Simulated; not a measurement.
# TaAlO4 (C2/m):Hf_Al, thermodynamic levels from a 96-atom cell

Charge states of Hf_Al in TaAlO4 (C2/m), set against the band edges. Model: a cell of 96 host atoms with 1 Al taken out and 1 Hf put in.

Program: an electronic-structure code. Level of theory: place-levels on PBEsol runs: charge-transition levels and formation energies with image-charge correction and potential alignment at the atomic sites. Results are calculated unless marked as measured.

## (1) The starting structure

The cell holds 96 atoms: 16 Ta, 15 Al, 64 O and 1 Hf. Its edges and angles: a = 12.728 Å, b = 12.728 Å, c = 12.910 Å, α = 106.9°, β = 106.9°, γ = 34.6°. It derives from TaAlO4 (space group C2/m). Nearest the centre at fractional (0.600, 0.600, 0.410): Hf75 at 0.00 Å, O82 at 1.82 Å, O79 at 1.85 Å, O59 at 1.94 Å, O35 at 1.94 Å, O78 at 1.96 Å, O96 at 1.98 Å, Al40 at 2.95 Å.

Known beforehand: the electronic dielectric constant, principal values (3.67, 3.99, 4.07), and the static one, principal values (9.29, 11.30, 13.91), computed on the host (DFPT, PBEsol).

The cell's shortest repeat is 7.6 Å.

## (2) The runs of each charge state

Levels follow from differences of total energies between charge states, each relaxed by itself.

Each atom starts 0.03 Å or so off its site in a random direction: a symmetric start keeps its symmetry, and would miss off-centre moves and Jahn–Teller distortions. Forces are taken at one point at (¼, ¼, ¼). The cell holds 1 electron fewer than the neutral one, with a uniform background that keeps it neutral on the whole.

One state's input; the others differ in charge, spin, start and seed, and in occupations where the table says so.

The input, qp1.relax/input.yaml:

```yaml
crystal:
  lattice:
    - [12.15326753, -3.78194602, 0.00331622]
    - [12.15326753, 3.78194602, 0.00331622]
    - [-3.93436127, 0.0, 12.29536638]
  atoms:
    - { symbol: Ta, position: [0.05291245, 0.05291245, 0.11595132] }
    - { symbol: Ta, position: [0.44708755, 0.44708755, 0.38404868] }
    - { symbol: Al, position: [0.10043225, 0.10043225, 0.41021742] }
[... 22 atom lines left out ...]
    - { symbol: Ta, position: [0.44708755, 0.94708755, 0.38404868] }
[... 8 atom lines left out ...]
    - { symbol: O, position: [0.36883921, 0.86883921, 0.42886511] }
[... 4 atom lines left out ...]
    - { symbol: Al, position: [0.39956775, 0.89956775, 0.58978258] }
    - { symbol: O, position: [0.32078136, 0.82078136, 0.60111548] }
[... 2 atom lines left out ...]
    - { symbol: O, position: [0.47129912, 0.97129912, 0.567495] }
[... 5 atom lines left out ...]
    - { symbol: Ta, position: [0.94708755, 0.44708755, 0.38404868] }
[... 6 atom lines left out ...]
    - { symbol: O, position: [0.92942213, 0.42942213, 0.23744445] }
[... 1 atom line left out ...]
    - { symbol: O, position: [0.86883921, 0.36883921, 0.42886511] }
[... 4 atom lines left out ...]
    - { symbol: Al, position: [0.89956775, 0.39956775, 0.58978258] }
    - { symbol: O, position: [0.82078136, 0.32078136, 0.60111548] }
[... 2 atom lines left out ...]
    - { symbol: O, position: [0.97129912, 0.47129912, 0.567495] }
[... 4 atom lines left out ...]
    - { symbol: Ta, position: [0.55291245, 0.55291245, 0.11595132] }
[... 1 atom line left out ...]
    - { symbol: Hf, position: [0.60043225, 0.60043225, 0.41021742] }
[... 2 atom lines left out ...]
    - { symbol: O, position: [0.67921864, 0.67921864, 0.39888452] }
    - { symbol: O, position: [0.52870088, 0.52870088, 0.432505] }
[... 2 atom lines left out ...]
    - { symbol: O, position: [0.57057787, 0.57057787, 0.26255555] }
[... 2 atom lines left out ...]
    - { symbol: Ta, position: [0.55291245, 0.55291245, 0.61595132] }
[... 10 atom lines left out ...]
    - { symbol: O, position: [0.63116079, 0.63116079, 0.57113489] }
  host:
    repeats: [2, 2, 2]
    atoms:
      - { symbol: Ta, position: [0.10582491, 0.10582491, 0.23190264] }
      - { symbol: Ta, position: [0.89417509, 0.89417509, 0.76809736] }
      # ... 10 more atoms of the perfect host
total_charge: 1
basis:
  ecutwfc: 420
  xc_grid: 2
hamiltonian:
  xc: pbesol
kpoints:
  mp_grid: { grid: [1, 1, 1], shift: [0.25, 0.25, 0.25] }
scf:
  occupations: { method: fixed }
  max_iter: 60
output:
  forces: true
  charged_corrections:
    epsilon: [[3.74, 0.0, 0.13], [0.0, 4.07, 0.0], [0.13, 0.0, 3.92]]
    static_epsilon: [[10.36, 0.0, 1.0], [0.0, 13.91, 0.0], [1.0, 0.0, 10.23]]
    defect_position: [0.60046, 0.60046, 0.410523]
relax:
  f_tol: 0.02
  max_steps: 80
  random_displacement: { amplitude: 0.03, seed: 1146 }
checkpoint:
  write: "../qp1.relax.run"
  compress: false
  write_wavefunctions: true
  write_every: 100000
```

On the command line:

```
> dft run input.yaml --threads 4 --pin off --max-ram 6594MiB --backend cpu --events-out ev --progress --plain --runs-dir out
```

Defect states can disperse in a cell of this size, so the energy is taken again at a 2×2×2 shifted mesh, on the relaxed structure.

The run of this state that the levels use, under PBEsol:

The input, qp1.point/input.yaml:

```yaml
crystal:
  checkpoint: "../qp1.relax.run"
  host: checkpoint
total_charge: 1
basis:
  ecutwfc: 420
  xc_grid: 2
hamiltonian:
  xc: pbesol
kpoints:
  mp_grid: { grid: [2, 2, 2], shift: [0.5, 0.5, 0.5] }
scf:
  occupations: { method: fermi_dirac, width: 0.01 }
  max_iter: 60
output:
  forces: true
  eigenvalues: true
  charged_corrections:
    epsilon: [[3.74, 0.0, 0.13], [0.0, 4.07, 0.0], [0.13, 0.0, 3.92]]
    static_epsilon: [[10.36, 0.0, 1.0], [0.0, 13.91, 0.0], [1.0, 0.0, 10.23]]
    defect_position: [0.60046, 0.60046, 0.410523]
  eigenstates: { localisation: true }
  populations: true
  band_densities: [{ bands: [v1, v1] }, { bands: [c1, c1] }]
  write_density: true
  write_potential: true
  volumetric_format: npy
checkpoint:
  read: "../qp1.relax.run"
  write: "../qp1.point.run"
  compress: false
  write_wavefunctions: false
  write_every: 100000
```

Relaxations under PBEsol at one point at (¼, ¼, ¼); times on 4 threads of AMD EPYC 9R45, shared host:

```
charge  moment (μB)  occupations    outcome  steps  largest displacement against the far atoms (Å)     time
     0            1        fixed  converged      8                                            0.25  2.8 min
    +1            0        fixed  converged      7                                            0.30     51 s
```

Single points under PBEsol at a 2×2×2 shifted mesh; times on 4 threads of AMD EPYC 9R45, shared host:

```
charge  moment (μB)  occupations    outcome   time
     0            1  fermi-dirac  converged  2 min
    +1            0  fermi-dirac  converged   57 s
```

Distances (Å) from Hf75 to the nearest atoms after relaxation with PBEsol:

```
charge  moment (μB)      1.      2.      3.      4.      5.      6.
     0            1  O 1.92  O 1.97  O 2.04  O 2.04  O 2.12  O 2.19
    +1            0  O 1.93  O 1.97  O 2.03  O 2.03  O 2.11  O 2.17
```

## (3) place-levels, PBEsol

A charged cell interacts with its images and the background, and its potential has another zero than the host's. place-levels removes the first by a point-charge model, screened by the static dielectric constant since the ions have relaxed around the charge, and the second by comparing potentials at atoms far from the defect.

The host is a run of the defect-free crystal in the same cutoffs, grids and k-points, so that basis and sampling errors cancel in part in the differences. The host is run in a cell of 12 atoms on a matching mesh. Its band edges are searched through the zone by a band path, so the gap is smaller than, or equal to, that on the mesh. Chemical potentials are energies per atom of Al (fcc) and Hf (hcp), run with the same functional and cutoff.

The input, levels.point.yaml:

```yaml
host:
  run: host.point.run
states: [q0_M1.point.run, qp1.point.run]
geometry_from:
  q0_M1.point.run: q0_M1.relax.run
  qp1.point.run: qp1.relax.run
  host.point.run: host.relax.run
chemical_potentials:
  Al:
    energy: -524.553864
    dataset: <sha256 of the dataset>
  Hf:
    energy: -15598.026498
    dataset: <sha256 of the dataset>
```

On the command line:

```
> dft place-levels levels.point.yaml -- --threads 4 --pin off --max-ram 6594MiB
```

What it wrote:

```text
(+1/0) 3.928 eV above the valence edge, 0.191 eV under the conduction edge
formation energy of charge +1: -3.012 eV with the Fermi level at the valence edge
formation energy of charge 0: +0.916 eV with the Fermi level at the valence edge
  edges by pbesol, gap 4.120 eV; the host is sampled to repeats of 15.13 Å
  the defect's cells are sampled to repeats of 15.13 Å, like sampling
  charge +1: -216397.4451 eV with its correction of +0.440 eV, at epsilon [[10.36, 0, 1], [0, 13.91, 0], [1, 0, 10.23]], aligned at sites: +0.2916 eV, mean over 78 atomic sites at or beyond 3.78 Å from the host's site at [0.6005, 0.6005, 0.4105] by the defect [...]
  charge 0: +0.000 eV for its dipole among its images, -0.003 omitted
  of states[1] (qp1.point.run): how wide its charge is, is not read beside other atoms or cores, and a band state would take no correction. [...]
  of states[0] (q0_M1.point.run): its sublattices stand up to 0.0222 Å off the host's, which by the two runs' forces adds about -0.02 eV to its energy against the host's, and moves the band edges: relax the crystal first, and build the cells on it; [...]
```

The job ended after 0.13 s (4 threads of AMD EPYC 9R45, shared host).

Levels between the charges placed, in eV above the valence top:

```
        gap (eV)  (+1/0)
PBEsol      4.12    3.93
```

Corrections by state:

```
charge  moment (μB)  image terms and alignment (eV)  band filling (eV)                                 ε used  over the lowest of its charge, as the program ranks them, band filling apart (eV)
    +1          0.0                           0.440                  -  principal values (9.29, 11.30, 13.91)                                                                              0.000
     0          1.0                           0.000                  -                                      -                                                                              0.000
```

From the program's caveats on the states, each cut to its opening words:

- charge +1: how wide its charge is, is not read beside other atoms or cores, and a band state would take no correction
- charge +1: its sublattices stand up to 0.0153 Å off the host's, which by the two runs' forces adds about -0.01 eV to its energy against the host's, and moves the band [...]
- charge +1, 0 (1 μB): its displacements don't fall off away from the defect: farther atoms stand 0.023 Å off the host's places
- charge 0 (1 μB): its sublattices stand up to 0.0222 Å off the host's, which by the two runs' forces adds about -0.02 eV to its energy against the host's, and moves the band [...]
- charge 0 (1 μB): its moments are held at its close (magnetization.spin_locking), by a field of 0.060 eV a Bohr magneton, and its energy and levels are of the state that this [...]

Chemical potentials of the elements' reference phases, run alike. Formation energies (elemental references), with the Fermi level at the valence top and at the conduction bottom (gap 4.12 eV):

```
charge  at valence top (eV)  at conduction bottom (eV)  correction included (eV)
    +1                -3.01                       1.11                      0.44
     0                 0.92                       0.92                      0.00
```

(Fermi level (eV), lowest formation energy (eV)): (0.00, -3.01), (0.37, -2.64), (0.75, -2.26), (1.12, -1.89), (1.50, -1.52), (1.87, -1.14), (2.25, -0.76), (2.62, -0.39), (3.00, -0.01), (3.37, 0.36), (3.75, 0.73), (4.12, 0.92)

Transition levels lie at 3.93 eV (+1/0) above the valence top. The formation energy turns negative for some Fermi levels (elemental references), which would push the Fermi level away from there.

## (4) The same at the relaxations' own k-points

The relaxations' own energies give the levels at their sampling, for comparison.

levels.relax_mesh.yaml is levels.point.yaml with these lines changed:

```diff
-  run: host.point.run
-states: [q0_M1.point.run, qp1.point.run]
-geometry_from:
-  q0_M1.point.run: q0_M1.relax.run
-  qp1.point.run: qp1.relax.run
-  host.point.run: host.relax.run
+  run: host.relax.run
+states: [q0_M1.relax.run, qp1.relax.run]
```

On the command line:

```
> dft place-levels levels.relax_mesh.yaml -- --threads 4 --pin off --max-ram 6594MiB
```

What it wrote:

```text
(+1/0) 3.913 eV above the valence edge, 0.233 eV under the conduction edge
formation energy of charge +1: -3.055 eV with the Fermi level at the valence edge
formation energy of charge 0: +0.859 eV with the Fermi level at the valence edge
  edges by pbesol, gap 4.147 eV; the host is sampled to repeats of 7.56 Å
[... the lines on each state left out ...]
```

Elapsed: 0.07 s, on 4 threads of AMD EPYC 9R45 (Zen 5), shared host.

Levels between neighbouring charges, in eV above the valence top:

```
                        gap (eV)  (+1/0)
one point at (¼, ¼, ¼)      4.15    3.91
  a 2×2×2 shifted mesh      4.12    3.93
```

Going from one point at (¼, ¼, ¼) to a 2×2×2 shifted mesh moves the levels that carry no band-filling term by up to 0.02 eV and formation energies against the elements by up to 0.06 eV.

## (5) A changed set-up

In this try the input is made faulty on purpose, to show what that does.

Another version of the file is tried.

levels.try0.yaml is levels.point.yaml with these lines changed:

```diff
-  run: host.point.run
+  run: q0_M1.point.run
```

On the command line:

```
> dft place-levels levels.try0.yaml -- --threads 4 --pin off --max-ram 6594MiB
```

What it wrote:

```text
Error: geometry_from (host.point.run): no state or end of a change is of that run, nor, for geometry_from, the host
```

The change: a defect cell named as host.

The command refused this file.

## (6) Summary of results

```yaml
gap_of_the_host: 4.12 eV (PBEsol)
level_plus_1_over_0: 3.93 eV above the valence top
lowest_of_the_charges_placed_just_above_the_valence_top_0p02_ev: +1
lowest_of_the_charges_placed_just_below_the_conduction_bottom_0p02_ev: 0
lowest_formation_energy_at_mid_gap_of_the_charges_run_elemental_references: -0.95 eV
```

Of the charges placed (0 and +1), the lowest changes at 3.93 eV (+1/0) above the valence top, in a gap of 4.12 eV. (+1/0) lies nearer to a band edge than the share of the finite-size correction in it (0.44 eV), and that correction holds for a localised charge alone. Charges above +1 and below 0 were not placed, so these runs say nothing of levels that involve them. States placed: +1 at 0 μB; 0 at 1 μB. Other spin states or structures, where not listed, weren't placed. Hf is taken at its element; compounds, which aren't counted here, bound the chemical potentials and would shift these formation energies. Going from one point at (¼, ¼, ¼) to a 2×2×2 shifted mesh moves the levels that carry no band-filling term by up to 0.02 eV and formation energies against the elements by up to 0.06 eV. Keep in mind: the images are only 7.6 Å apart; PBEsol makes the gap too small and tends to spread out bound carriers; where a gas molecule sets a chemical potential or the host's formation energy, its binding is uncorrected; spin–orbit coupling, which can matter with heavy atoms, is left out; force components of up to 0.54 eV/Å remain in a run at the final settings.

[Logs are printed without paths, hosts, clocks, repeated set-up lines and the standing remarks that a program may print on its own settings, such as how far it seeks lower states.]

[Hosts, paths, dates, database ids (printed as entryN), source tags and the programs' standing remarks are cut or masked in the printed files.]

[Where a table of states has a column of steps, it counts the stored structures, which are thinned; the runs took as many ionic steps or more.]

[A defect's name tells the site on which it was built; relaxed atoms can leave that site.]

[For some hosts the program warned that the k-mesh of the response run may be too coarse for force constants and the static dielectric constant; such warnings are not shown here.]
